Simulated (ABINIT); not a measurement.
Planning a run of ABINIT 10.8.3.22 (patched build) on BN (Qingsongite). The input:

```
acell 3*1.0 Angstrom
rprim 
  -0.000000000000 1.807500000000 1.807500000000
  1.807500000000 0.000000000000 1.807500000000
  1.807500000000 1.807500000000 -0.000000000000
ntypat 2
znucl 5 7
natom 2
typat 1 2
xred 
  0.000000000000 0.000000000000 0.000000000000
  0.250000000000 0.250000000000 0.250000000000
pp_dirpath "pseudos"
pseudos "B.upf, N.upf"
ecut 36
ngkpt 6 6 6
nshiftk 1
shiftk 0 0 0
kptopt 1
chksymbreak 0
istwfk *1
occopt 1
irdwfk 1
optdriver 3
nband 41
ecuteps 5
inclvkb 2
awtr 1
symchi 1
gwcalctyp 1
nfreqre 0
nfreqim 14
gwrpacorr 1
indata_prefix "in"
outdata_prefix "out"
tmpdata_prefix "tmp"
```

```sh
abinit run.abi > log
```

Question: How long will it take on 1 MPI rank of Arm Neoverse V1, shared host, and how much memory?

It took 26 s; on shared hardware allow 13 s to 51 s. Peak host memory was 0.12 GiB.

[Paths, hosts, dates, memory and timing lines, banners, echoed tables and standing remarks are left out of the program output.]

[Logs are printed without paths, hosts, clocks, repeated set-up lines and the standing remarks that a program may print on its own settings, such as how far it seeks lower states.]

[Runs of the session that timed out or met a known fault of the program may be left out.]

[Hosts, paths, dates, database ids (printed as entryN), source tags and the programs' standing remarks are cut or masked in the printed files.]

[G0W0 gaps are taken among the corrected bands and points alone; a level outside them can change the order at an edge.]

[Where the unnamed code stands beside ABINIT at settings called matched, ABINIT's density can come from a denser mesh and the files from another edition; pairs whose starting gaps differed by over 0.03 eV were left out, so agreement reads better than it is.]
